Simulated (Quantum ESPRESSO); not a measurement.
## AlN (F-43m): modes at Γ and the response to a field

Which modes does AlN (F-43m) have at the zone centre?

Main program and level: Quantum ESPRESSO 7.5; DFT LDA, scalar-relativistic, plane waves, GBRV ultrasoft pseudopotentials.

**1. The structure**

Symmetry: F-43m, No. 216, cubic system. The conventional cell has a = 4.368 Å, b = 4.368 Å, c = 4.368 Å, α = 90.00°, β = 90.00°, γ = 90.00°. Al has 4 N at 1.89 Å nearest. N has 4 Al at 1.89 Å nearest. Farther neighbours and most contacts between anions are not listed.

**2. A probe with smearing**

A cheap run with smearing and empty bands tells whether the crystal has a gap, which decides between fixed occupations and smearing later on.

The input, probe.in:

```
 &control
    calculation='scf',
    prefix='x',
    outdir='./tmp',
    pseudo_dir='./pseudo',
    tprnfor=.true.,
    tstress=.true.,
    verbosity='high',
 /
 &system
    ibrav=0,
    nat=2,
    ntyp=2,
    ecutwfc=55.0,
    ecutrho=440.0,
    occupations='smearing',
    smearing='gaussian',
    degauss=0.01,
 /
 &electrons
    conv_thr=1.0d-07,
    mixing_beta=0.7,
    electron_maxstep=100,
 /
ATOMIC_SPECIES
 Al     26.9815  Al.upf
 N      14.0070  N.upf
CELL_PARAMETERS angstrom
    -2.183993560    0.000000000    2.183993560
     0.000000000    2.183993560    2.183993560
    -2.183993560    2.183993560    0.000000000
ATOMIC_POSITIONS crystal
 Al     0.000000000   0.000000000   0.000000000
 N      0.750000000   0.750000000   0.750000000
K_POINTS automatic
 8 8 8 0 0 0
```

Launch:

```
> OMP_NUM_THREADS=1 mpirun -n 4 pw.x -nk 4 -in probe.in > probe.out
```

The program printed:

```text
[banners, grids, parts of the stress and lines that vanish by symmetry left out]
Program PWSCF v.7.5
     Message from routine setup:
     using ibrav=0 with symmetry is DISCOURAGED, use correct ibrav instead
[...]
kinetic-energy cutoff     =      55.0000  Ry
     charge density cutoff     =     440.0000  Ry
     scf convergence threshold =      1.0E-07
[...]
Exchange-correlation= SLA  PZ   NOGX NOGC
                           (   1   1   0   0   0   0   0)
[...]
24 Sym. Ops. (no inversion) found
[...]
(     0          1          0      )
                  (     0          0          1      )
[...]
(  0.0000000  1.0000000  0.0000000 )
                  ( -0.0000000 -0.0000000  1.0000000 )
[...]
(     1          0         -1      )
                  (     0          0         -1      )
[...]
(  0.0000000  1.0000000  0.0000000 )
[...]
(    -1          0          1      )
                  (    -1          0          0      )
[...]
( -0.0000000 -0.0000000  1.0000000 )
                  (  0.0000000 -1.0000000 -0.0000000 )
[...]
number of k points=    29  Gaussian smearing, width (Ry)=  0.0100
[...]
End of self-consistent calculation
[...]
the Fermi energy is     8.9833 ev
!    total energy              =     -27.02022252 Ry
[...]
convergence has been achieved in   7 iterations
[...]
atom    1 type  1   force =    -0.00000000   -0.00000000    0.00000000
     atom    2 type  2   force =     0.00000000    0.00000000   -0.00000000
[...]
Total force =     0.000000     Total SCF correction =     0.000000
[...]
total   stress  (Ry/bohr**3)                   (kbar)     P=      -28.22
[...]
XML data file, charge density, pseudopotentials, collected wavefunctions

   JOB DONE.
```

Run time: 2.4 s. Hardware: 4 MPI ranks of Intel Xeon at 2.60GHz (Ice Lake), shared host; 8.6 s of CPU time.

This step gave:

- volume per atom: 10.42 Å³
- pressure: -2.822 GPa
- gap on the k-mesh: 3.220 eV

A gap of 3.2 eV opens on this mesh, so the crystal is taken as an insulator; the start stands at -2.8 GPa.

**3. Relaxation**

The relaxation runs at a cutoff a fifth above that of the response, since stress converges more slowly with the basis than frequencies do. Forces and stress are brought to rest with tight thresholds.

The input, relax.in:

```
 &control
    calculation='vc-relax',
    prefix='x',
    outdir='./tmp',
    pseudo_dir='./pseudo',
    tprnfor=.true.,
    tstress=.true.,
    forc_conv_thr=2.0d-05,
    etot_conv_thr=1.0d-07,
    nstep=40,
 /
 &system
    ibrav=0,
    nat=2,
    ntyp=2,
    ecutwfc=66,
    ecutrho=528.0,
    occupations='fixed',
    nbnd=6,
 /
 &electrons
    conv_thr=1.0d-11,
    mixing_beta=0.7,
    electron_maxstep=100,
 /
 &ions
 /
 &cell
    press_conv_thr=0.2,
 /
ATOMIC_SPECIES
 Al     26.9815  Al.upf
 N      14.0070  N.upf
CELL_PARAMETERS angstrom
    -2.183993560    0.000000000    2.183993560
     0.000000000    2.183993560    2.183993560
    -2.183993560    2.183993560    0.000000000
ATOMIC_POSITIONS crystal
 Al     0.000000000   0.000000000   0.000000000
 N      0.750000000   0.750000000   0.750000000
K_POINTS automatic
 8 8 8 0 0 0
```

Launch:

```
> OMP_NUM_THREADS=1 mpirun -n 4 pw.x -nk 4 -in relax.in > relax.out
```

The program printed:

```text
[banners, grids, parts of the stress and lines that vanish by symmetry left out]
[banner, memory and clock lines left out]
Program PWSCF v.7.5

[...]
kinetic-energy cutoff     =      66.0000  Ry
     charge density cutoff     =     528.0000  Ry
     scf convergence threshold =      1.0E-11
[...]
energy convergence thresh.=      1.0E-07
     force convergence thresh. =      2.0E-05
     press convergence thresh. =      2.0E-01
     Exchange-correlation= SLA  PZ   NOGX NOGC
                           (   1   1   0   0   0   0   0)
[...]
24 Sym. Ops. (no inversion) found
[...]
number of k points=    29
[...]
End of self-consistent calculation
[...]
highest occupied, lowest unoccupied level (ev):     6.6693    9.8892
!    total energy              =     -27.02042015 Ry
[...]
convergence has been achieved in  15 iterations
[...]
atom    1 type  1   force =     0.00000000    0.00000000   -0.00000000
     atom    2 type  2   force =    -0.00000000   -0.00000000    0.00000000
     Total force =     0.000000     Total SCF correction =     0.000000
[...]
total   stress  (Ry/bohr**3)                   (kbar)     P=      -27.51
[...]
number of bfgs steps    =   0
[...]
CELL_PARAMETERS (angstrom)
[...]
ATOMIC_POSITIONS (crystal)
Al              -0.0000000000       -0.0000000000        0.0000000000
N                0.7500000000        0.7500000000        0.7500000000
[...]
New effective cutoffs (rho, wfc):  531.07   66.60
[...]
End of self-consistent calculation
[...]
highest occupied, lowest unoccupied level (ev):     6.8169   10.0427
!    total energy              =     -27.02059471 Ry
[...]
convergence has been achieved in   7 iterations
[...]
atom    1 type  1   force =    -0.00000000    0.00000000   -0.00000000
     atom    2 type  2   force =    -0.00000000   -0.00000000    0.00000000
     Total force =     0.000000     Total SCF correction =     0.000000
[...]
total   stress  (Ry/bohr**3)                   (kbar)     P=        1.45
[...]
number of bfgs steps    =   1
[...]
CELL_PARAMETERS (angstrom)
[...]
ATOMIC_POSITIONS (crystal)
Al              -0.0000000000       -0.0000000000        0.0000000000
N                0.7500000000        0.7500000000        0.7500000000
[...]
New effective cutoffs (rho, wfc):  530.83   66.57
[...]
End of self-consistent calculation
[...]
highest occupied, lowest unoccupied level (ev):     6.8095   10.0350
!    total energy              =     -27.02059517 Ry
[...]
convergence has been achieved in   7 iterations
[...]
atom    1 type  1   force =     0.00000000    0.00000000   -0.00000000
     atom    2 type  2   force =     0.00000000    0.00000000   -0.00000000
     Total force =     0.000000     Total SCF correction =     0.000000
[...]
total   stress  (Ry/bohr**3)                   (kbar)     P=       -0.03
[...]
number of bfgs steps    =   2
[...]
small trust_radius: resetting bfgs history
[...]
CELL_PARAMETERS (angstrom)
[...]
ATOMIC_POSITIONS (crystal)
Al              -0.0000000000       -0.0000000000        0.0000000000
N                0.7500000000        0.7500000000        0.7500000000
[...]
New effective cutoffs (rho, wfc):  530.83   66.57
[...]
End of self-consistent calculation
[...]
highest occupied, lowest unoccupied level (ev):     6.8097   10.0352
!    total energy              =     -27.02059517 Ry
[...]
convergence has been achieved in   4 iterations
[...]
atom    1 type  1   force =     0.00000000    0.00000000    0.00000000
     atom    2 type  2   force =     0.00000000   -0.00000000    0.00000000
     Total force =     0.000000     Total SCF correction =     0.000000
[...]
total   stress  (Ry/bohr**3)                   (kbar)     P=        0.00
[...]
bfgs converged in   4 scf cycles and   3 bfgs steps
[...]
End of BFGS Geometry Optimization
     Final enthalpy           =     -27.0205951740 Ry
     File ./tmp/x.bfgs deleted, as requested
[...]
CELL_PARAMETERS (angstrom)
[...]
ATOMIC_POSITIONS (crystal)
Al              -0.0000000000       -0.0000000000        0.0000000000
N                0.7500000000        0.7500000000        0.7500000000
[...]
Final scf calculation at the relaxed structure.
[...]
kinetic-energy cutoff     =      66.0000  Ry
     charge density cutoff     =     528.0000  Ry
     scf convergence threshold =      1.0E-13
[...]
press convergence thresh. =      2.0E-01
     Exchange-correlation= SLA  PZ   NOGX NOGC
                           (   1   1   0   0   0   0   0)
[...]
24 Sym. Ops. (no inversion) found
[...]
number of k points=    29
[...]
c_bands:  1 eigenvalues not converged
[...]
End of self-consistent calculation
[...]
highest occupied, lowest unoccupied level (ev):     6.8097   10.0352
!    total energy              =     -27.02059344 Ry
[...]
convergence has been achieved in  24 iterations
[...]
atom    1 type  1   force =     0.00000000    0.00000000    0.00000000
     atom    2 type  2   force =    -0.00000000   -0.00000000   -0.00000000
     Total force =     0.000000     Total SCF correction =     0.000000
[...]
total   stress  (Ry/bohr**3)                   (kbar)     P=       -0.04
[...]
XML data file, charge density, pseudopotentials, collected wavefunctions
```

Elapsed: 7.6 s, on 4 MPI ranks; 29 s of CPU time.

Relaxation path:

```tsv
step	energy less that of the first step (eV)	largest force (eV/Å)	pressure (GPa)	volume (Å³)
1	0.0000	0.0000	-2.75	20.83
2	-0.0024	0.0000	0.14	20.54
3	-0.0024	0.0000	0.00	20.56
4	-0.0024	0.0000	0.00	20.56
5	-0.0024	0.0000	0.00	20.56
```

```tsv
conventional cell, symmetrised	before	after	change
a (Å)	4.368	4.349	-0.4 %
b (Å)	4.368	4.349	-0.4 %
c (Å)	4.368	4.349	-0.4 %
volume (Å³/atom)	10.42	10.28	-1.3 %
```

The relaxed structure:

```xyz
2
Lattice="-2.1743 0.0000 2.1743 0.0000 2.1743 2.1743 -2.1743 2.1743 0.0000" Properties=species:S:1:pos:R:3 pbc="T T T"
Al    0.0000    0.0000    0.0000
N    -3.2614    3.2614    3.2614
```

The last row of the table of steps is pw.x's closing run on a basis chosen anew for the final cell, so its energy can jump.

Read from the output:

```yaml
volume_per_atom: 10.28 Å³
pressure: -0.004 GPa
gap_on_the_k_mesh: 3.225 eV
```

The volume changes by -1.3 % from the cell with which this run began.

**4. Ground state**

Perturbation theory inherits every error of the wavefunctions, so the threshold is set near the limit of the arithmetic. With a gap, occupations are fixed, which also allows the response to an electric field.

The input, scf.in:

```
 &control
    calculation='scf',
    prefix='x',
    outdir='./tmp',
    pseudo_dir='./pseudo',
    tprnfor=.true.,
    tstress=.true.,
 /
 &system
    ibrav=0,
    nat=2,
    ntyp=2,
    ecutwfc=55.0,
    ecutrho=440.0,
    occupations='fixed',
    nbnd=6,
 /
 &electrons
    conv_thr=1.0d-12,
    mixing_beta=0.7,
    electron_maxstep=100,
 /
ATOMIC_SPECIES
 Al     26.9815  Al.upf
 N      14.0070  N.upf
CELL_PARAMETERS angstrom
    -2.174279640    0.000000000    2.174279640
     0.000000000    2.174279640    2.174279640
    -2.174279640    2.174279640    0.000000000
ATOMIC_POSITIONS crystal
 Al     0.000000000   0.000000000   0.000000000
 N      0.750000000   0.750000000   0.750000000
K_POINTS automatic
 8 8 8 0 0 0
```

Launch:

```
> OMP_NUM_THREADS=1 mpirun -n 4 pw.x -nk 4 -in scf.in > scf.out
```

The program printed:

```text
[banners, grids, parts of the stress and lines that vanish by symmetry left out]
[banner, memory and clock lines left out]
Program PWSCF v.7.5

[...]
kinetic-energy cutoff     =      55.0000  Ry
     charge density cutoff     =     440.0000  Ry
     scf convergence threshold =      1.0E-12
[...]
Exchange-correlation= SLA  PZ   NOGX NOGC
                           (   1   1   0   0   0   0   0)
[...]
24 Sym. Ops. (no inversion) found
[...]
number of k points=    29
[...]
End of self-consistent calculation
[...]
highest occupied, lowest unoccupied level (ev):     6.8099   10.0352
!    total energy              =     -27.02039643 Ry
[...]
convergence has been achieved in  16 iterations
[...]
atom    1 type  1   force =     0.00000000    0.00000000   -0.00000000
     atom    2 type  2   force =    -0.00000000    0.00000000   -0.00000000
     Total force =     0.000000     Total SCF correction =     0.000000
[...]
total   stress  (Ry/bohr**3)                   (kbar)     P=       -1.22
[...]
XML data file, charge density, pseudopotentials, collected wavefunctions
```

It took 3 s on 4 MPI ranks; 11 s of CPU time.

Numbers from this step:

- pressure: -0.122 GPa

The cell stands at -0.12 GPa, close enough for phonons.

(Part 1 of 2 ends here.)

[Host names and launcher messages were left out of these logs when they were recorded.]

[Logs are printed without paths, hosts, clocks, repeated set-up lines and the standing remarks that a program may print on its own settings, such as how far it seeks lower states.]

[Hosts, paths, dates, database ids (printed as entryN), source tags and the programs' standing remarks are cut or masked in the printed files.]
